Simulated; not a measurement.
# Charge state +1 of F_i (6-fold void) in CsCaF3 (Pm-3m), part 3 of 3

Wanted: the geometry of F_i (6-fold void) at charge +1 in CsCaF3 (Pm-3m), and the states that it brings. We take a cell of 60 host atoms with 1 F put in.

Plane-wave PAW DFT, PBEsol; relaxation and single points of a defect supercell at fixed charge in a uniform background.

So far. Step 2 (Relaxation, PBEsol): After 60 cycles the residual stands at 0.54, against 3.9 at cycle 31 and a least value of 0.091. The cap of 60 cycles in the input ended the loop. Step 3 (Relaxing the atoms): Among the atoms that came to bonding distance: F39–F61 1.70 Å (from 2.25); F42–F61 1.80 Å (from 2.25).

## Step 4: Single point

Level of this step: plane-wave PAW DFT, PBEsol; single point of a charged defect supercell on the structure relaxed with PBEsol.

Defect states can disperse in a cell of this size, so the energy is taken again at a 2×2×2 shifted mesh, on the relaxed structure. This run also reports how far each state near the gap is spread.

The sampling is now a 2×2×2 shifted mesh.

qp1.point/input.yaml reads:

```yaml
crystal:
  checkpoint: "../qp1.relax_smeared.run"
  host: checkpoint
total_charge: 1
basis:
  ecutwfc: 420
  xc_grid: 2
hamiltonian:
  xc: pbesol
kpoints:
  mp_grid: { grid: [2, 2, 2], shift: [0.5, 0.5, 0.5] }
scf:
  occupations: { method: fermi_dirac, width: 0.01 }
  max_iter: 60
output:
  forces: true
  eigenvalues: true
  charged_corrections:
    epsilon: 2.41
    static_epsilon: 9.75
    defect_position: [0.666667, 0.666667, 0.25]
  eigenstates: { localisation: true }
  populations: true
  band_densities: [{ bands: [v1, v1] }, { bands: [c1, c1] }]
  write_density: true
  write_potential: true
  volumetric_format: npy
checkpoint:
  read: "../qp1.relax_smeared.run"
  write: "../qp1.point.run"
  compress: false
  write_wavefunctions: false
  write_every: 100000
```

The run is started by

```console
> dft run input.yaml --threads 4 --pin off --max-ram 7536MiB --backend cpu --events-out ev --progress --plain --runs-dir out
```

Numbers of over 12 decimals in the logs are rounded to 6 here.

The log of the run:

```text
[...]
crystal.checkpoint: the structure is that of <dir>, a `relax` run, at its step 15: its result, under pbesol at a charge of 1 e; 61 atoms read, 0 with a starting moment; crystal.structure_sha256 for this input is
[...]
Crystal: 61 atoms, lattice volume = 1088.937 Å³
Basis set: ecut = 420 eV, 21293 PW (Γ), exchange–correlation on 144×180×128 points (8 copies of the dense FFT grid, shifted against one another)
Bands: 304, of which v1, the nominal top of the filled ones, is band 243 counted from 1 (242 counted from 0)
Symmetry: 1 space group operations
[...]
k-points: 4 of 8 (time reversal used)
[...]
Stability of the state it starts from, as read at its close in the unpolarized treatment: not read negative (Ritz values of 1 − χ₀K, real part plus size of imaginary part, from 1.0 to 1.1, by its mixing steps under no symmetry)
[...]
iter 1 solved again at ethr=9.02e-8 eV; its pass at ethr=3.10e-3 eV (dr2=4.38e-4 eV) is discarded
[...]
SCF iter   6: F=-118278.361567 eV  HF=-118278.361567 eV  |F-HF|=7.95e-9  |Δ(HF+E_count)|=   3.39e-8  Δρ=1.86e-6  dr2=2.93e-8  ethr=2.06e-11  ⟨swp⟩=7.0  Hψ=6750  notcnv=0
SCF 1 converged in 6 iterations: F = -118278.361567 eV  dr2 = 2.93e-8
[...]
SCF converged after 6 iterations
Free energy (F): -118278.361567 eV
[...]
Internal energy: -118278.361567 eV  (E = F + TS)
E sigma→0 (E₀):  -118278.361567 eV
Fermi energy:    3.058054 eV
[...]
--- Forces (eV/Å), atoms counted from 1 ---
  atom   1  Cs    -0.00275682    -0.00218657     0.00051561
  atom   2  Cs     0.00164576    -0.00388589     0.00093468
  [... 3 atoms left out ...]
  atom   6  Ca     0.01005531     0.01286354     0.00101507
  [... 26 atoms left out ...]
  atom  33  Cs     0.00306898     0.00017081    -0.00122779
  [... 1 atom left out ...]
  atom  35  Ca     0.00592460    -0.00541919     0.00015665
  atom  36  Ca     0.01626058     0.01486456    -0.00063477
  [... 1 atom left out ...]
  atom  38  F     -0.00729677     0.00019377    -0.00022932
  atom  39  F     -0.01263644    -0.00219344    -0.00025141
  [... 1 atom left out ...]
  atom  41  F     -0.00179575    -0.00001065     0.00007596
  atom  42  F     -0.00118039    -0.00858416    -0.00441525
  [... 5 atoms left out ...]
  atom  48  Cs     0.00358640     0.00077852     0.00039479
  [... 12 atoms left out ...]
  atom  61  F      0.01696616     0.00359596     0.00334298
  max |Σ_I F_I| component: 1.26e-5 eV/Å
--- Charged-cell corrections in eV (Makov–Payne, q = +1.000 e, ε = 2.410 of the electrons, 9.750 with the ions) ---
[...]
E_corr1          = +0.806253  (monopole, q²α_M/2εL)
  F Makov-Payne    = n/a  (the rows are of the electrons' constant alone; dft place-levels tells what screens the charge)
[...]
--- Band table (eV) ---
[...]
[... further k-points left out ...]
--- Löwdin populations: 61 sites ---
  site symbol       q [e]
     0     Cs      8.1080
     1     Cs      8.1060
  [... 3 atoms left out ...]
     5     Ca      8.2524
  [... 26 atoms left out ...]
    32     Cs      8.1104
  [... 1 atom left out ...]
    34     Ca      8.2557
    35     Ca      8.2528
  [... 1 atom left out ...]
    37      F      7.7651
    38      F      7.3016
  [... 1 atom left out ...]
    40      F      7.7647
    41      F      7.4050
  [... 5 atoms left out ...]
    47     Cs      8.1104
  [... 12 atoms left out ...]
    60      F      7.1329
  spilling = 0.007970 (of n_electrons = 486.000000)
--- Band densities, each state counted as filled ---
  window                                       electrons  max residual (eV)  cut levels
  bands: [v1, v1]                               2.000000             2.4e-9           0
  bands: [c1, c1]                               2.000000             1.9e-5           0
```

Wall time 86 s (4 threads of Arm Neoverse V2, shared host); peak memory 5.4 GiB; 5.6 min of CPU time.

Under PBEsol at a 2×2×2 shifted mesh the largest force component on this structure is 0.02 eV/Å.

From eigenstates.tsv, first k-point; energies on the run's zero. The participation number counts the atoms that a state is spread over, of 61; bands count from 0.

```
spin  band  energy (eV)  occupation  participation  largest share on  share
both   237        2.751        2.00           26.6               F26   0.07
both   238        2.756        2.00           20.4               F10   0.13
both   239        2.774        2.00           19.0               F29   0.09
both   240        2.779        2.00           10.0               F14   0.21
both   241        2.795        2.00           18.5               F28   0.09
both   242        2.808        2.00           13.8               F10   0.18
both   243        3.303        0.00            3.3               F61   0.39
both   244       10.583        0.00           55.0               F40   0.03
both   245       11.034        0.00           50.9               F37   0.04
both   246       11.306        0.00           41.0              Cs32   0.06
both   247       11.366        0.00           50.9               F39   0.03
```

Under PBEsol at the first k-point of a 2×2×2 shifted mesh, the highest filled state is spread over 14 of 61 atoms, and the lowest empty one, 0.49 eV above it, is spread over 3 of 61 atoms.

Valence electrons by atom (Löwdin), nearest atoms first, with the excess over far atoms of the same element, which can also hold differences between inequivalent host sites (the log counts sites from 0):

```csv
atom,distance from the centre (Å),electrons,excess
F61,1.35,7.133,-0.631
F42,2.16,7.405,-0.359
F38,2.23,7.765,0.001
F41,2.24,7.765,0.001
Cs33,2.45,8.110,0.004
Cs48,2.46,8.110,0.004
F39,2.55,7.302,-0.463
Ca35,3.14,8.256,-0.003
```

Smooth density of the highest filled band in the bc plane at fractional x = 0.667, through the centre, with atoms of Cs and Ca and F within 0.45 Å of it.

Ten steps, logarithmic in the rise over the least value, from '0' (-0.06 × 1e-2 Å⁻³) to '9' (7.39 × 1e-2 Å⁻³), each cell a mean:
```
211111111111247643111111111111356774
111111211111123211111111111111222332
111111111111111111111111111111111111
111111111111111111111111111111111111
111111111111111111111111111111111111
111111011111111111111111111111111111
111111011111111111111111111111111111
111111111111111111111111111111111111
111111111111111111111111111111111111
111111211111122111111111111111111122
211111111111245332111111111111244563
211111010011258863111111111111368985
211111110011245763111111111111357874
111122211111111332111111111111233232
111111111111111111111111111111111111
111111111111111111111111111111111111
111111111111111111111111111111111111
111111011111110011111111111111111111
111111011111110011111111111111111111
111111111111111111111111111111111111
111111111111111111111111111111111111
111112211111111222111111111111122122
211122111111123553111111111111245553
211111010011257974211111111111369985
```
Columns run along b (12.7 Å), rows up along c (9.0 Å). Atoms in or near the plane, at fractional coordinates: Cs at (0.17, 0.00), Ca at (0.41, 0.25), F at (0.42, 0.00), Cs at (0.17, 0.50), Ca at (0.41, 0.75), F at (0.42, 0.50), Cs at (0.66, 0.98), Ca at (0.92, 0.25), F at (0.91, 0.00), Cs at (0.66, 0.52), Ca at (0.92, 0.75), F at (0.91, 0.50).

Smooth density of the lowest empty band in the bc plane at fractional x = 0.667, through the centre, with atoms of Cs and Ca and F within 0.45 Å of it.

Ten steps, logarithmic in the rise over the least value, from '0' (-2.12 × 1e-3 Å⁻³) to '9' (4.66 × 1e-3 Å⁻³), each cell a mean:
```
777777777777778877777777777777777777
777777777777777777777777777777777777
777777777777777777777777777777777777
777777777777777777777777777777777777
777777777777777777777777777777777777
777777777777777777777777777777777777
777777777777777777777777777777777777
777777777777777777777777777777777777
777777777777777777777777777777777777
777777777777777777777777777777777777
777777777777778777777777777777777777
777777777777778887777777777777778877
777777777777777887777777777777778777
777777777777777777777777777777777777
777777777777777777777777777777777777
777777777777777777777777777777777777
777777777777778887777778777777777777
777777777777778987777788896077976777
777777777777778887777788887677877777
777777777777777877777777777777777777
777777777777777777777777777777777777
777777777777777777777777777777777777
777777777777777877777777777777777777
777777777777778887777777777777778877
```
Columns run along b (12.7 Å), rows up along c (9.0 Å). Atoms in or near the plane, at fractional coordinates: Cs at (0.17, 0.00), Ca at (0.41, 0.25), F at (0.42, 0.00), Cs at (0.17, 0.50), Ca at (0.41, 0.75), F at (0.42, 0.50), Cs at (0.66, 0.98), Ca at (0.92, 0.25), F at (0.91, 0.00), Cs at (0.66, 0.52), Ca at (0.92, 0.75), F at (0.91, 0.50).

Valence density in the bc plane at fractional x = 0.667, through the centre, with atoms of Cs and Ca and F within 0.45 Å of it. It is the smooth field of the valence electrons, not physical close to the nuclei.

Values in units of 1e0 e/Å³, 13 rows by 16 columns, each cell a mean:
```
0.1 0.5 0.8 0.9 0.2 0.2 3.7 1.7 0.1 0.7 0.7 0.9 0.2 0.2 3.7 1.5
0.0 0.2 0.5 0.4 0.1 0.1 0.4 0.2 0.0 0.3 0.7 0.5 0.1 0.1 0.4 0.2
0.1 0.0 0.0 0.0 0.0 0.4 3.6 1.9 0.1 0.0 0.1 0.1 0.0 0.3 3.6 2.0
0.1 0.0 0.0 0.0 0.0 0.5 4.5 2.3 0.1 0.0 0.1 0.0 0.0 0.4 4.4 2.5
0.0 0.1 0.3 0.3 0.1 0.1 0.6 0.3 0.0 0.2 0.5 0.4 0.1 0.1 0.6 0.4
0.1 0.5 0.9 0.9 0.2 0.2 2.3 1.1 0.1 0.6 0.8 0.9 0.2 0.2 2.3 1.0
0.1 0.6 0.6 0.9 0.3 0.3 7.4 3.2 0.1 0.6 0.7 0.9 0.2 0.4 7.4 3.0
0.1 0.3 0.8 0.7 0.1 0.1 1.0 0.5 0.1 0.2 0.7 0.5 0.1 0.1 1.0 0.5
0.1 0.1 0.1 0.1 0.0 0.2 1.4 0.6 0.0 0.0 0.1 0.1 0.0 0.1 1.1 0.8
0.1 0.0 0.0 0.0 0.0 0.7 5.3 2.4 0.1 0.0 0.0 0.0 0.0 0.3 4.2 3.3
0.1 0.0 0.1 0.1 0.0 0.3 2.3 1.0 0.0 0.0 0.1 0.0 0.0 0.1 1.8 1.3
0.0 0.2 0.7 0.5 0.1 0.1 0.6 0.3 0.0 0.2 0.5 0.3 0.1 0.1 0.6 0.3
0.1 0.6 0.7 0.9 0.2 0.3 6.3 2.8 0.1 0.6 0.9 0.9 0.2 0.3 6.4 2.6
```
Columns run along b (12.7 Å), rows up along c (9.0 Å). Atoms in or near the plane, at fractional coordinates: Cs at (0.17, 0.00), Ca at (0.41, 0.25), F at (0.42, 0.00), Cs at (0.17, 0.50), Ca at (0.41, 0.75), F at (0.42, 0.50), Cs at (0.66, 0.98), Ca at (0.92, 0.25), F at (0.91, 0.00), Cs at (0.66, 0.52), Ca at (0.92, 0.75), F at (0.91, 0.50).

From the caveats of place-levels on the PBEsol run of this state at a 2×2×2 shifted mesh, each cut to its opening words:

- charge +1: its alignment with the host at atomic sites is doubtful: the mean over the far sites moves by -0.0562 eV from their farther parts to their nearer, more than [...]
- charge +1: its displacements don't fall off away from the defect: farther atoms stand 0.029 Å off the host's places

## Step 5: What came out

| Property | Result |
| --- | --- |
| charge | +1 |
| total moment | none, the run has no spin polarisation |
| energy gained in the first finished relaxation of this state as set up | 2.02 eV, from the start as set up |
| largest displacement from the places given at the start | 1.34 Å |
| neighbours of F61 | F 1.70, F 1.80, Ca 2.22, Cs 2.87, Cs 2.87, F 2.94, F 2.94 Å |
| highest filled state at the first k-point | spread over 14 of 61 atoms |
| lowest empty state at the first k-point | 0.49 eV above it, spread over 3 of 61 atoms |

What this shows: At charge +1 the cell relaxes by 2.02 eV from its start (a figure that depends in part on that start) in its first finished relaxation; after the last one (PBEsol) atoms stand up to 1.34 Å from the places given at the start; at the first k-point the highest filled state is spread over 14 of 61 atoms and the lowest empty one lies 0.49 eV above it. place-levels (PBEsol) holds charge +1 at 0 μB (lowest) and 2 μB (0.30 eV over the lowest), and puts (+1/0) at -0.23 eV above the valence top, with a gap of 7.10 eV. The energy fell by 2.018 eV from the randomly displaced start; against the sites as typed, F61 ends farthest off, by 1.34 Å, once the mean shift is taken out. F61 ends 1.35 Å from where it was put, so the defect's name tells the start alone. Against a neutral run at the same places, place-levels reads the difference in charge as narrow (2.00 Å where it is widest against the cell, wide from 2.09 Å); the carrier so read can be that of either run. Fixed occupations did not converge here, and a width of 0.01 eV did. What this leaves open: the images are only 9.0 Å apart; PBEsol makes the gap too small and tends to spread out bound carriers; spin–orbit coupling, which can matter with heavy atoms, is left out.

[Logs are printed without paths, hosts, clocks, repeated set-up lines and the standing remarks that a program may print on its own settings, such as how far it seeks lower states.]

[Hosts, paths, dates, database ids (printed as entryN), source tags and the programs' standing remarks are cut or masked in the printed files.]

[A defect's name tells the site on which it was built; relaxed atoms can leave that site.]

[For some hosts the program warned that the k-mesh of the response run may be too coarse for force constants and the static dielectric constant; such warnings are not shown here.]
